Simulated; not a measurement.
## Charge state 0 of V_S in Li2S (Fm-3m)

Wanted: the geometry of V_S at charge 0 in Li2S (Fm-3m), and the states that it brings. We take a cell of 384 host atoms with 1 S taken out.

Method: plane-wave PAW DFT, r2SCAN; relaxation and single points of a defect supercell.

## 1. Starting point

The cell holds 383 atoms: 256 Li and 127 S. Cell: a = 19.713 Å, b = 19.713 Å, c = 19.713 Å, α = 109.5°, β = 109.5°, γ = 109.5°. It derives from Li2S (space group Fm-3m). Nearest the centre at fractional (0.500, 0.500, 0.500): Li16 at 2.46 Å, Li260 at 2.46 Å, Li173 at 2.46 Å, Li358 at 2.46 Å, Li338 at 2.46 Å, Li337 at 2.46 Å, Li305 at 2.46 Å, Li341 at 2.46 Å.

The host's dielectric constants go in as inputs: 3.95 for the electrons alone, 7.68 with the ions, computed on the host (DFPT, PBEsol).

The cell's shortest repeat is 19.7 Å.

## 2. The atoms on their starting sites, r2SCAN

This run solves the electrons self-consistently at fixed geometry.

q0.ideal/input.yaml reads:

```yaml
crystal:
  lattice:
    - [-5.69054241, 5.69054241, 5.69054241]
    - [5.69054241, -5.69054241, 5.69054241]
    - [5.69054241, 5.69054241, -5.69054241]
  atoms:
    - { symbol: Li, position: [0.0, 0.0, 0.25] }
    - { symbol: Li, position: [0.0, 0.25, 0.0] }
    - { symbol: Li, position: [0.0, 0.5, 0.75] }
    - { symbol: Li, position: [0.0, 0.75, 0.5] }
    - { symbol: Li, position: [0.25, 0.0, 0.0] }
    - { symbol: Li, position: [0.25, 0.25, 0.75] }
    - { symbol: Li, position: [0.25, 0.5, 0.5] }
    - { symbol: Li, position: [0.25, 0.75, 0.25] }
    - { symbol: Li, position: [0.5, 0.0, 0.75] }
    - { symbol: Li, position: [0.5, 0.25, 0.5] }
    - { symbol: Li, position: [0.5, 0.5, 0.25] }
    - { symbol: Li, position: [0.5, 0.75, 0.0] }
    - { symbol: Li, position: [0.75, 0.0, 0.5] }
    - { symbol: Li, position: [0.75, 0.25, 0.25] }
    - { symbol: Li, position: [0.75, 0.5, 0.0] }
    - { symbol: Li, position: [0.75, 0.75, 0.75] }
    - { symbol: Li, position: [0.0, 0.0, 0.75] }
    - { symbol: Li, position: [0.0, 0.25, 0.5] }
    - { symbol: Li, position: [0.0, 0.5, 0.25] }
    - { symbol: Li, position: [0.0, 0.75, 0.0] }
    - { symbol: Li, position: [0.25, 0.0, 0.5] }
    - { symbol: Li, position: [0.25, 0.25, 0.25] }
    - { symbol: Li, position: [0.25, 0.5, 0.0] }
    - { symbol: Li, position: [0.25, 0.75, 0.75] }
    - { symbol: Li, position: [0.5, 0.0, 0.25] }
    - { symbol: Li, position: [0.5, 0.25, 0.0] }
    - { symbol: Li, position: [0.5, 0.5, 0.75] }
    - { symbol: Li, position: [0.5, 0.75, 0.5] }
    - { symbol: Li, position: [0.75, 0.0, 0.0] }
    - { symbol: Li, position: [0.75, 0.25, 0.75] }
    - { symbol: Li, position: [0.75, 0.5, 0.5] }
    - { symbol: Li, position: [0.75, 0.75, 0.25] }
    - { symbol: S, position: [0.0, 0.0, 0.0] }
    - { symbol: S, position: [0.0, 0.25, 0.75] }
    - { symbol: S, position: [0.0, 0.5, 0.5] }
    - { symbol: S, position: [0.0, 0.75, 0.25] }
    - { symbol: S, position: [0.25, 0.0, 0.75] }
    - { symbol: S, position: [0.25, 0.25, 0.5] }
    - { symbol: S, position: [0.25, 0.5, 0.25] }
    - { symbol: S, position: [0.25, 0.75, 0.0] }
    - { symbol: S, position: [0.5, 0.0, 0.5] }
    - { symbol: S, position: [0.5, 0.25, 0.25] }
    - { symbol: S, position: [0.5, 0.5, 0.0] }
    - { symbol: S, position: [0.5, 0.75, 0.75] }
    - { symbol: S, position: [0.75, 0.0, 0.25] }
    - { symbol: S, position: [0.75, 0.25, 0.0] }
    - { symbol: S, position: [0.75, 0.5, 0.75] }
    - { symbol: S, position: [0.75, 0.75, 0.5] }
  supercell: [2, 2, 2]
  defects: [{ vacancy: 368 }]
basis:
  ecutwfc: 500
  xc_grid: 2
hamiltonian:
  xc: r2scan
kpoints:
  mp_grid: { grid: [1, 1, 1] }
scf:
  occupations: { method: fermi_dirac, width: 0.01 }
  max_iter: 80
output:
  forces: true
  charged_corrections:
    epsilon: 3.95
    static_epsilon: 7.68
    defect_position: [0.5, 0.5, 0.5]
  eigenvalues: true
checkpoint:
  write: "../q0.ideal.run"
  compress: false
  write_wavefunctions: false
  write_every: 100000
```

Launch:

```sh
dft run input.yaml --threads 32 --pin off --max-ram 84787MiB --backend cuda --events-out ev --progress --plain --runs-dir out --max-vram 78GiB
```

Numbers of over 12 decimals in the logs are rounded to 6 here.

Output:

```text
[... repeated set-up lines and file paths are left out, and long positions are rounded to six places ...]
Engine: dft, aarch64-unknown-linux-gnu
Pseudopotentials: kind: paw
Pseudopotential: Li, paw, valence charge 3, recommended cutoff 500 eV (meta_gga), Li.paw
Pseudopotential: S, paw, valence charge 6, recommended cutoff 500 eV (meta_gga), S.paw
Functional definition: r2SCAN
  parameter k0 = 0.174
  parameter k1 = 0.065
  parameter a1 = 4.9479
  exchange = r2scan_x(k0 = k0, k1 = k1, a1 = a1)
  correlation = r2scan_c
device memory: the entry about to start is reckoned to put 24.7 GiB on a device that reports 174.1 GiB free (of which the cap on the GPU budget leaves the run 78.0 GiB)
GPU FFT provider: cuFFT
GPU libraries: cuBLAS 13.8.1, cuFFT 12.4.0, cuSOLVER 12.3.2
GPU matrix products: emulated (plane waves: as basis.precision tells), large ones in fixed point in workspaces of 1.00 GiB
Crystal: 383 atoms, lattice volume = 5896.726 Å³
Basis set: ecut = 500 eV, 149909 PW (Γ), exchange–correlation on 288×288×288 points (8 copies of the dense FFT grid, shifted against one another)
Bands: 1148, of which v1, the nominal top of the filled ones, is band 765 counted from 1 (764 counted from 0)
Symmetry: 48 space group operations
Space group: Im-3m (ITA 229), of the structure as read, at distance tolerance 1.8e-4 Å
k-points: 1
Non-local potential: Li, projectors of the file, l = 0: 3, l = 1: 2, l = 2: 1
Non-local potential: S, projectors of the file, l = 0: 2, l = 1: 2, l = 2: 2
PAW form: soft (Blöchl's): semilocal exchange-correlation on the pseudo side does not see the compensation charge
PAW frozen core: S, regenerated for the run's functional (the file was generated under x = pbe(κ = 0.804, μ = 0.219515), c = pbe(β = 0.066725))
PAW one-centre angular grid: Li, 302 points (default); XC on 327 of its mesh's 2665 points in the sphere
PAW one-centre angular grid: S, 302 points (default); XC on 160 Gauss nodes
Initial density: superposition of atomic densities (neutral atoms: chi_scale 0, normalization atom), corrected by the library's trained network
Initial wavefunctions: pseudopotential atomic-orbital guess
GPU buffer pool allocated for 2985984 grid points (all kernels)
GPU transforms: local potential and band sums: pruned to the plane-wave sphere, on 144×144×144
Functional: x = r2scan, c = r2scan; τ floored in thin density (d = 2e-4 eV/Å³)
SCF iter   1: F=—  HF=-168119.433087 eV  |Δ(HF+E_count)|=         —  Δρ=3.64e-3  dr2=5.04e-1  dr2_τ=8.73e-1  Hψ=5002
preconditioner: auto → Resta (q_TF=auto, 2.179 Å⁻¹)  ε∞=2.9  [insulator: Δε(μ)=1.890 eV  Ē_g=11.296 eV  σ=0.010 eV  W_gap=1.00  n_scr=1054 (ndim 8)  ℏωp=15.4 eV  f_vac=0.001  D(μ)=0.00/eV (n_scr^D=0)  ε∞_Penn≈2.9]
SCF iter   2: F=—  HF=-168127.692513 eV  |Δ(HF+E_count)|=    8.26e0  Δρ=2.28e-3  dr2=2.52e-1  dr2_τ=5.19e-3  Hψ=2098
SCF iter   3: F=—  HF=-168127.738721 eV  |Δ(HF+E_count)|=   4.62e-2  Δρ=4.86e-4  dr2=1.25e-2  dr2_τ=2.45e-3  Hψ=1230
automatic band count: iteration 3 solves 886 bands in place of 1148: the levels show a gap, and the empty bands left out lie too high to hold charge; the band table lists the bands solved (type scf.n_extra_bands for more)
SCF iter   4: F=—  HF=-168127.740970 eV  |Δ(HF+E_count)|=   2.25e-3  Δρ=1.24e-4  dr2=9.83e-4  dr2_τ=3.14e-5  Hψ=1159
SCF iter   5: F=—  HF=-168127.741716 eV  |Δ(HF+E_count)|=   7.46e-4  Δρ=1.76e-5  dr2=1.99e-5  dr2_τ=8.77e-7  Hψ=1280
SCF iter   6: F=—  HF=-168127.745993 eV  |Δ(HF+E_count)|=   4.28e-3  Δρ=4.78e-6  dr2=5.46e-6  dr2_τ=1.04e-7  Hψ=1395
SCF iter   7: F=—  HF=-168127.745993 eV  |Δ(HF+E_count)|=   6.27e-8  Δρ=1.82e-6  dr2=2.58e-7  dr2_τ=1.10e-8  Hψ=1221
SCF iter   8: F=-168127.745993 eV  HF=-168127.745993 eV  |Δ(HF+E_count)|=   1.06e-7  Δρ=2.08e-7  dr2=2.84e-9  dr2_τ=2.27e-10  Hψ=4339
SCF 1 converged in 8 iterations: F = -168127.745993 eV  dr2 = 2.84e-9
  greatest PAW one-centre occupation: 0.999 electrons in one spin orbital (limit 2), on the Li atom at site 362 (counted from 0), in its partial waves of l = 0
SCF converged after 8 iterations
Free energy (F): -168127.745993 eV
Harris-Foulkes:  -168127.745993 eV  (|F-HF|=1.16e-9)
Internal energy: -168127.745993 eV  (E = F + TS)
E sigma→0 (E₀):  -168127.745993 eV
Fermi energy:    5.113018 eV
--- Per-component energies (eV) ---
  E_band       = -23974.825273
  E_kinetic    = 19448.374191
  E_local      = -47353.498805  (includes V_loc(G=0)·N_el)
  E_nonlocal   = -4940.572477
  E_hartree    = 14467.099168
  E_xc         = -14551.949332
  E_vxc        = -16132.610354  (∫ρ·V_xc dr)
  E_paw        = -83009.284776  (= ΣΔE_a)
  E_vpaw       = -4741.429321  (= ΣTr[D̂ρ^β])
  E_aug_tail   = -0.026422  (compensation charges beyond the density's cutoff)
  E_vtau       = 810.735970  (kinetic-family band-sum trace: ∫τ·v_τ [+ j·A + Jᵃ·Aᵃ] dr)
  E_ewald      = -52173.947163
  E_core_change = -13.940377  (= ΣΔE_core)
  E_smearing   = -0.000000  (= −TS)
  E_closure    = -0.000000  (closes the sum)
  Σ components = -168127.745993   (vs F -168127.745993, Δ=0.00e0)
--- Forces (eV/Å), atoms counted from 1 ---
  atom   1  Li    -0.00012441    -0.00012441    -0.00018929
  atom   2  Li    -0.00012441    -0.00018929    -0.00012441
  [... 4 atoms left out ...]
  [... 377 more lines of this table ...]
  max |Σ_I F_I| component: 6.64e-17 eV/Å
--- Band table (eV) ---
  k-point 0: bands = ["-43.4575", "-43.4505", "-43.4505", "-43.4505", "-43.4438", "-43.4438", "-43.4438", "-43.4372", "-43.4124", [... rest cut ...]
```

Run time: 5.4 s. Hardware: 1 × NVIDIA GB200 with 32 threads of Arm Neoverse V2, shared host; peak memory 2.3 GiB.

## 3. Geometry

Each atom starts 0.05 Å or so off its site in a random direction: a symmetric start keeps its symmetry, and would miss off-centre moves and Jahn–Teller distortions.

q0.relax/input.yaml, as its differences from q0.ideal/input.yaml of step 2:

```diff
@@ -64,3 +64,3 @@
 scf:
-  occupations: { method: fermi_dirac, width: 0.01 }
+  occupations: { method: fixed }
   max_iter: 80
@@ -72,7 +72,10 @@
     defect_position: [0.5, 0.5, 0.5]
-  eigenvalues: true
+relax:
+  f_tol: 0.02
+  max_steps: 60
+  random_displacement: { amplitude: 0.05, seed: 17 }
 checkpoint:
-  write: "../q0.ideal.run"
+  write: "../q0.relax.run"
   compress: false
-  write_wavefunctions: false
+  write_wavefunctions: true
   write_every: 100000
```

Output:

```text
[...]
GPU FFT provider: cuFFT
GPU libraries: cuBLAS 13.8.1, cuFFT 12.4.0, cuSOLVER 12.3.2
[...]
Crystal: 383 atoms, lattice volume = 5896.726 Å³
Basis set: ecut = 500 eV, 149909 PW (Γ), exchange–correlation on 288×288×288 points (8 copies of the dense FFT grid, shifted against one another)
Bands: 1148, of which v1, the nominal top of the filled ones, is band 765 counted from 1 (764 counted from 0)
Symmetry: 1 space group operations
k-points: 1
[...]
GPU buffer pool allocated for 2985984 grid points (all kernels)
[...]
SCF iter   1: F=—  HF=-168117.416670 eV  |Δ(HF+E_count)|=         —  Δρ=3.63e-3  dr2=4.76e-1  dr2_τ=8.85e-1  Hψ=3380
[...]
SCF iter   6: F=-168125.707049 eV  HF=-168125.707051 eV  |Δ(HF+E_count)|=   1.28e-5  Δρ=4.87e-6  dr2=4.63e-6  dr2_τ=1.06e-7  Hψ=2427
SCF 1 converged in 6 iterations: F = -168125.707049 eV  dr2 = 4.63e-6
[...]
relax step   1: F+E_penalty+E_count = -168125.70704938 eV  Δ(F+E_penalty+E_count) = +0.000e0 eV  max|allowed force component| = 4.809e-1 eV/Å  Δτ_max = 0.0000 Å  (6 SCF iters, dr2 threshold 1.00e-5 eV, accepted)
[...]
relax step   2: F+E_penalty+E_count = -168127.33889851 eV  Δ(F+E_penalty+E_count) = -1.632e0 eV  max|allowed force component| = 1.659e-1 eV/Å  Δτ_max = 0.0978 Å  (6 SCF iters, dr2 threshold 1.45e-5 eV, accepted)
relax step   3: F+E_penalty+E_count = -168127.74847624 eV  Δ(F+E_penalty+E_count) = -4.096e-1 eV  max|allowed force component| = 6.173e-3 eV/Å  Δτ_max = 0.0631 Å  (6 SCF iters, dr2 threshold 1.72e-6 eV, accepted)
[...]
relax step   4: F+E_penalty+E_count = -168127.74847645 eV  Δ(F+E_penalty+E_count) = -2.096e-7 eV  max|allowed force component| = 6.153e-3 eV/Å  Δτ_max = 0.0000 Å  (2 SCF iters, accepted)
NSCF: frozen V_eff on 1 k-points
the search or the solves at the SCF's close seem to have found levels that the self-consistency loop had missed (the run counts 19). By its estimate they hold under 1e-12 electrons; where the run keeps them, the occupations were computed again with them
[...]
SCF iter   2: F=-168127.748476 eV  HF=-168127.748476 eV  |Δ(HF+E_count)|=   6.18e-8  Δρ=7.65e-7  dr2=3.68e-8  dr2_τ=7.63e-10  Hψ=2271
SCF 5 converged in 2 iterations: F = -168127.748476 eV  dr2 = 3.68e-8
[...]
the band table was solved once a step of the walk had ended and its energy, with any forces and stress, was formed, with the checks that follow a solve (3592 applications of the Hamiltonian). They found nothing against the state; [...]
SCF converged after 2 iterations
Free energy (F): -168127.748476 eV
[...]
Internal energy: -168127.748476 eV  (E = F + TS)
E sigma→0 (E₀):  -168127.748476 eV
Fermi energy:    4.343752 eV
[...]
--- Forces (eV/Å), atoms counted from 1 ---
  atom   1  Li     0.00012922    -0.00101860     0.00149836
  atom   2  Li    -0.00015273     0.00074473     0.00505329
  [... 4 atoms left out ...]
  [... 377 more lines of this table ...]
  max |Σ_I F_I| component: 1.04e-2 eV/Å
--- Band table (eV) ---
[...]
--- Relaxed structure (4 steps of the walk, 4 accepted, 0 SCFs on fresh bases) ---
  F+E_penalty+E_count = -168127.74847645 eV   max|allowed force component| = 6.153e-3 eV/Å
  atoms:
    - { symbol: Li, position: [-0.000108, -8.154020487176339e-5, 0.125008] }
    - { symbol: Li, position: [-0.000169, 0.124894, 0.000109] }
    [... 4 atoms left out ...]
  [... 377 more lines of this table ...]
```

Elapsed: 18 s, on 1 × NVIDIA GB200 with 32 threads; peak memory 6.7 GiB.

Relaxation path:

| step | energy less that of the first step (eV) | largest force component (eV/Å) |
| --- | --- | --- |
| 1 | 0.0000 | 0.4809 |
| 2 | -1.6319 | 0.1659 |
| 3 | -2.0414 | 0.0062 |
| 4 | -2.0414 | 0.0062 |

The atoms that moved most (Å, from the sites as typed, ahead of the random displacement, the mean shift of all atoms taken out):

| atom | dx | dy | dz | length |
| --- | --- | --- | --- | --- |
| Li260 | -0.007 | 0.010 | -0.007 | 0.014 |
| S48 | 0.006 | 0.008 | -0.001 | 0.010 |
| S189 | -0.005 | 0.000 | 0.007 | 0.009 |
| S322 | 0.000 | 0.006 | -0.006 | 0.009 |
| Li358 | 0.004 | 0.005 | 0.006 | 0.008 |
| S190 | -0.006 | 0.006 | 0.000 | 0.008 |
| S325 | 0.005 | 0.001 | -0.005 | 0.007 |
| S44 | 0.000 | 0.005 | 0.005 | 0.007 |

The largest force component ends at 0.0062 eV/Å, within the tolerance of 0.02 eV/Å. The energy fell by 2.04 eV, counted from the randomly displaced start.

Neighbours of the ideal centre at the end:

| atom | distance (Å) |
| --- | --- |
| Li338 | 2.467 |
| Li16 | 2.468 |
| Li341 | 2.468 |
| Li305 | 2.468 |
| Li337 | 2.469 |
| Li173 | 2.471 |
| Li358 | 2.471 |
| Li260 | 2.478 |

(Part 1 of 2 ends here.)

[Logs are printed without paths, hosts, clocks, repeated set-up lines and the standing remarks that a program may print on its own settings, such as how far it seeks lower states.]

[Hosts, paths, dates, database ids (printed as entryN), source tags and the programs' standing remarks are cut or masked in the printed files.]

[A defect's name tells the site on which it was built; relaxed atoms can leave that site.]

[For some hosts the program warned that the k-mesh of the response run may be too coarse for force constants and the static dielectric constant; such warnings are not shown here.]
